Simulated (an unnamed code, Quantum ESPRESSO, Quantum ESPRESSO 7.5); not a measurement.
# Charging Cu(111), 5 layers

Aim: potential against charge for Cu(111), 5 layers facing a metal electrode, and the capacitance that follows.

Main program and level: Quantum ESPRESSO 7.5; plane-wave DFT, PBE, GBRV ultrasoft pseudopotentials (geometry by the unnamed code with PAW datasets; geometry under PBE).

**Measured values to reproduce.**

“Anisotropic work function of elemental crystals” (2019, arxiv:1902.07811) quotes from earlier work for Cu (clean (111) face): work function (clean (111) face) 4.9 eV.

### 1. The starting structure

The cell holds 5 atoms: 5 Cu. Its edges and angles: a = 2.553 Å, b = 2.553 Å, c = 23.337 Å, α = 90.0°, β = 90.0°, γ = 60.0°. It derives from Cu. Vacuum lies along c.

### 2. Relaxation with the unnamed code

A relaxation in the unnamed code fixes the structure of this slab for the runs on it.

input.yaml

```yaml
crystal:
  lattice:
    - [2.5526554801, 0.0, 0.0]
    - [1.27632774, 2.2106644929, 0.0]
    - [0.0, 0.0, 23.3369378871]
  atoms:
    - { symbol: Cu, position: [0.6666666667, 0.6666666667, 0.3213789245] }
    - { symbol: Cu, position: [0.0, 0.0, 0.4106894623] }
    - { symbol: Cu, position: [0.3333333333, 0.3333333333, 0.5] }
    - { symbol: Cu, position: [0.6666666667, 0.6666666667, 0.5893105377] }
    - { symbol: Cu, position: [0.0, 0.0, 0.6786210755] }
kpoints:
  mp_grid: { grid: [12, 12, 1] }
hamiltonian:
  xc: pbe
scf:
  occupations: { method: fermi_dirac, width: 0.1 }
  convergence: { dr2_threshold: 1.0e-08 }
efield:
  axis: 3
  dipole_correction: true
  ramp_position: 0.97
  ramp_width: 0.04
relax:
  f_tol: 0.01
  constraints: [{ sites: [0, 1, 2] }]
output:
  write_potential: true
  write_density: true
  volumetric_format: npy
```

Command:

```bash
$ dft run input.yaml --threads 4 --pin off --max-ram 8192MiB --backend cpu --events-out ev --progress --plain --runs-dir out
```

Numbers of over 12 decimals in the logs are rounded to 6 here.

Output:

```text
Engine: dft, aarch64-unknown-linux-gnu
Pseudopotentials: kind: paw
Pseudopotential: Cu, paw, valence charge 19, recommended cutoff 420 eV (normal), Cu.paw
Functional definition: PBE
  parameter kappa = 0.804
  parameter beta = 0.066725
  exchange = pbe_x(kappa = kappa, mu = beta*pi^2/3)
  correlation = pbe_c(beta = beta)
Crystal: 5 atoms, lattice volume = 131.692 Å³
Basis set: ecut = 420 eV, 2627 PW (Γ), exchange–correlation on 36×36×320 points (8 copies of the dense FFT grid, shifted against one another)
Bands: 57, of which v1, the nominal top of the filled ones, is band 48 counted from 1 (47 counted from 0)
Symmetry: 6 space group operations
k-points: 19 of 144 (time reversal used)
Non-local potential: Cu, projectors of the file, l = 0: 3, l = 1: 2, l = 2: 3, l = 3: 1
PAW form: soft (Blöchl's): semilocal exchange-correlation on the pseudo side does not see the compensation charge
PAW one-centre angular grid: Cu, 590 points (default); XC on 64 Gauss nodes
Initial density: superposition of atomic densities (neutral atoms: chi_scale 0, normalization atom), corrected by the library's trained network
Initial wavefunctions: pseudopotential atomic-orbital guess
Functional: x = pbe(κ = 0.804, μ = 0.219515), c = pbe(β = 0.066725)
SCF iter   1: F=—  HF=-33124.943049 eV  |F-HF|=—  |Δ(HF+E_count)|=         —  Δρ=1.91e-3  dr2=1.28e-2  ethr=1.77e-3  p=0.001 e·Å  D=1.28e-3 V/Å  ΔV_dip=-0.03 eV  dr2_dipole=5.16e-4  V_vac-E_F(+/−)=4.74/4.77 eV  ⟨swp⟩=7.8  Hψ=4455  notcnv=0  defer=17
efield: sawtooth ramp at fractional position 0.9700 (set: `efield.ramp_position`, or a place that a band, a saddle search or an elastic batch's reference lends), width 0.0400; the density the first Hamiltonian is built on has a dipole p = 0.001 e·Å; the dipole correction subtracts the counter field D = 1.28e-3 V/Å, which shifts the + side's vacuum level by -0.03 eV against the − side's; the planar-averaged density in the ramp window peaks in size at 8.5e-5 e/Å³
preconditioner: auto → LDOS  [metal: Δε(μ)=0.074 eV  Ē_g=8.530 eV  σ=0.100 eV  W_gap=0.18  n_scr=18 (ndim 8)  ℏωp=24.0 eV  f_vac=0.517  D(μ)=1.96/eV (n_scr^D=12)  β→1.0]
SCF iter   2: F=—  HF=-33124.946891 eV  |F-HF|=—  |Δ(HF+E_count)|=   3.84e-3  Δρ=3.53e-3  dr2=1.28e-2  ethr=1.35e-5  p=0.000 e·Å  D=2.08e-4 V/Å  ΔV_dip=-0.00 eV  dr2_dipole=5.22e-6  V_vac-E_F(+/−)=4.80/4.80 eV  ⟨swp⟩=3.1  Hψ=2391  notcnv=0  defer=29
SCF iter   3: F=—  HF=-33124.946339 eV  |F-HF|=—  |Δ(HF+E_count)|=   5.52e-4  Δρ=3.17e-3  dr2=7.84e-3  ethr=1.34e-5  p=0.000 e·Å  D=1.33e-4 V/Å  ΔV_dip=-0.00 eV  dr2_dipole=4.31e-6  V_vac-E_F(+/−)=4.76/4.77 eV  ⟨swp⟩=2.0  Hψ=1773  notcnv=0  defer=29
SCF iter   4: F=—  HF=-33124.945002 eV  |F-HF|=—  |Δ(HF+E_count)|=   1.34e-3  Δρ=6.46e-4  dr2=5.34e-4  ethr=8.25e-6  p=0.000 e·Å  D=6.54e-5 V/Å  ΔV_dip=-0.00 eV  dr2_dipole=1.33e-6  V_vac-E_F(+/−)=4.77/4.78 eV  ⟨swp⟩=2.0  Hψ=1500  notcnv=0  defer=29
SCF iter   5: F=—  HF=-33124.944901 eV  |F-HF|=—  |Δ(HF+E_count)|=   1.02e-4  Δρ=2.90e-4  dr2=8.98e-5  ethr=5.62e-7  p=0.000 e·Å  D=3.37e-5 V/Å  ΔV_dip=-0.00 eV  dr2_dipole=1.73e-7  V_vac-E_F(+/−)=4.78/4.78 eV  ⟨swp⟩=2.1  Hψ=1566  notcnv=0  defer=29
SCF iter   6: F=—  HF=-33124.944874 eV  |F-HF|=—  |Δ(HF+E_count)|=   2.68e-5  Δρ=7.04e-5  dr2=9.03e-6  ethr=9.45e-8  p=0.000 e·Å  D=4.07e-7 V/Å  ΔV_dip=-0.00 eV  dr2_dipole=1.37e-9  V_vac-E_F(+/−)=4.79/4.79 eV  ⟨swp⟩=2.0  Hψ=1537  notcnv=0  defer=29
SCF iter   7: F=—  HF=-33124.944899 eV  |F-HF|=—  |Δ(HF+E_count)|=   2.55e-5  Δρ=4.44e-5  dr2=3.15e-6  ethr=9.51e-9  p=-0.000 e·Å  D=-7.12e-6 V/Å  ΔV_dip=0.00 eV  dr2_dipole=2.18e-9  V_vac-E_F(+/−)=4.79/4.79 eV  ⟨swp⟩=2.1  Hψ=1600  notcnv=0  defer=29
SCF iter   8: F=—  HF=-33124.944899 eV  |F-HF|=—  |Δ(HF+E_count)|=   1.90e-7  Δρ=3.77e-5  dr2=1.22e-6  ethr=3.31e-9  p=-0.000 e·Å  D=-1.66e-5 V/Å  ΔV_dip=0.00 eV  dr2_dipole=1.68e-9  V_vac-E_F(+/−)=4.79/4.79 eV  ⟨swp⟩=2.0  Hψ=1531  notcnv=0  defer=29
SCF iter   9: F=—  HF=-33124.944899 eV  |F-HF|=—  |Δ(HF+E_count)|=   1.14e-7  Δρ=3.85e-6  dr2=1.74e-8  ethr=1.28e-9  p=-0.000 e·Å  D=-1.56e-5 V/Å  ΔV_dip=0.00 eV  dr2_dipole=4.91e-10  V_vac-E_F(+/−)=4.79/4.79 eV  ⟨swp⟩=2.0  Hψ=1511  notcnv=0  defer=29
SCF iter  10: F=-33124.944900 eV  HF=-33124.944900 eV  |F-HF|=2.55e-8  |Δ(HF+E_count)|=   2.59e-7  Δρ=1.96e-6  dr2=3.06e-9  ethr=1.05e-11  p=-0.000 e·Å  D=-1.55e-5 V/Å  ΔV_dip=0.00 eV  dr2_dipole=1.12e-10  V_vac-E_F(+/−)=4.79/4.79 eV  ⟨swp⟩=9.8  Hψ=7647  notcnv=0
SCF 1 converged in 10 iterations: F = -33124.944900 eV  dr2 = 3.06e-9
  greatest PAW one-centre occupation: 1.000 electrons in one spin orbital (limit 2), on the Cu atom at site 4 (counted from 0), in its partial waves of l = 0
relax step   1: F+E_penalty+E_count = -33124.94489956 eV  Δ(F+E_penalty+E_count) = +0.000e0 eV  max|allowed force component| = 7.338e-3 eV/Å  Δτ_max = 0.0000 Å  (10 SCF iters, accepted)
NSCF: frozen V_eff on 19 k-points
the band table was solved once a step of the walk had ended and its energy, with any forces and stress, was formed, with the checks that follow a solve (5539 applications of the Hamiltonian). They found nothing against the state; the energy, forces and stress were not computed again (output.eigenvalues in the input reference)
WARN: The output density's exchange-correlation potential varies sharply where the density is thin. Do not read a vacuum level from v_tot or v_xc, or from such a field of the output density. On a cell that repeats whose density bears no net charge and no dipole along the vacuum's axis use v_es (v_loc + v_h of the components); under efield.dipole_correction with no amplitude use v_es + v_field, which holds any externa [...]
SCF converged after 10 iterations
Free energy (F): -33124.944900 eV
Harris-Foulkes:  -33124.944900 eV  (|F-HF|=2.55e-8)
Internal energy: -33124.879516 eV  (E = F + TS)
E sigma→0 (E₀):  -33124.912208 eV
Entropy (-TS):   -0.065384 eV (-13.077 meV/atom)
Fermi energy:    4.907902 eV
Dipole field:    D = 0.000002 V/Å  (p = 0.000002 e·Å, saw-weighted, corrected)
Work function:   Φ+ = 4.7927 eV   Φ− = 4.7928 eV
Levels:          The Fermi level and band energies are counted from a zero that moves with the ramp; work functions are not
--- Per-component energies (eV) ---
  E_band       = -2909.701604
  E_kinetic    = 1498.535773
  E_local      = -197079.682089  (includes V_loc(G=0)·N_el)
  E_nonlocal   = 1952.853073
  E_hartree    = 96779.705028
  E_xc         = -445.660977
  E_vxc        = -574.898785  (∫ρ·V_xc dr)
  E_paw        = -8317.994993  (= ΣΔE_a)
  E_vpaw       = -2265.915488  (= ΣTr[D̂ρ^β])
  E_aug_tail   = 0.001397  (compensation charges beyond the density's cutoff)
  E_efield     = 0.000000  (sawtooth field / dipole correction)
  E_vefield    = -0.000046  (∫n·V_field dr)
  E_ewald      = 72487.363272
  E_smearing   = -0.065384  (= −TS)
  E_closure    = -0.000000  (closes the sum)
  Σ components = -33124.944900   (vs F -33124.944900, Δ=0.00e0)
--- Forces (eV/Å), atoms counted from 1 ---
  atom   1  Cu    -0.00000000     0.00000000    -0.00734797
  atom   2  Cu    -0.00000000    -0.00000000    -0.00560887
  atom   3  Cu     0.00000000     0.00000000    -0.00000072
  atom   4  Cu     0.00000000     0.00000000     0.00561059
  atom   5  Cu     0.00000000    -0.00000000     0.00733813
  max |Σ_I F_I| component: 8.84e-6 eV/Å
--- Band table (eV; the first three rows and the last of 19) ---
  k-point 0: bands = [... 44 lower, 3.0389, 3.2671, 3.2671, 3.3566, 3.3566, 3.9204, 4.6014, 9.0736, ... 5 higher]
  k-point 1: bands = [... 44 lower, 3.0389, 3.0504, 3.2664, 3.3435, 3.3600, 4.3747, 5.1751, 9.2495, ... 5 higher]
  k-point 2: bands = [... 44 lower, 3.0366, 3.1003, 3.2631, 3.3689, 3.7952, 5.1794, 6.3279, 9.7701, ... 5 higher]
  k-point 18: bands = [... 44 lower, 3.2925, 8.3327, 8.3327, 8.5092, 8.7808, 9.3090, 9.3090, 10.2876, ... 5 higher]
--- Relaxed structure (1 steps of the walk, 1 accepted, 0 SCFs on fresh bases) ---
  F+E_penalty+E_count = -33124.94489956 eV   max|allowed force component| = 7.338e-3 eV/Å
  atoms:
    - { symbol: Cu, position: [0.666667, 0.666667, 0.3213789245] }
    - { symbol: Cu, position: [0.0, 0.0, 0.4106894623] }
    - { symbol: Cu, position: [0.333333, 0.333333, 0.5] }
    - { symbol: Cu, position: [0.666667, 0.666667, 0.5893105377] }
    - { symbol: Cu, position: [0.0, 0.0, 0.678621] }
```

Run time: 5.1 s. Hardware: 4 threads of Arm Neoverse V2, shared host; peak memory 0.49 GiB; 19 s of CPU time.

No atom moved by 0.005 Å in the relaxation.

 Held were the atoms numbered 1, 2 and 3; the forces quoted are those on the free ones.

Read from the output:

```
free energy                     : -33124.9449 eV
energy at zero smearing         : -33124.9122 eV
smearing term TS                : 0.06538 eV
Fermi energy                    : 4.908 eV
symmetry operations             : 6
work function of the upper face : 4.793 eV
work function of the lower face : 4.793 eV
dipole along the normal         : 1.50e-6 e·Å
```

(Part 1 of 5 ends here.)

[Logs are printed without paths, hosts, clocks, repeated set-up lines and the standing remarks that a program may print on its own settings, such as how far it seeks lower states.]

[Hosts, paths, dates, database ids (printed as entryN), source tags and the programs' standing remarks are cut or masked in the printed files.]

[Maps of the electrostatic potential energy from the unnamed code leave out the sawtooth potential of an applied field or a dipole correction, so their vacuum need not be flat; planar profiles and work functions include it.]
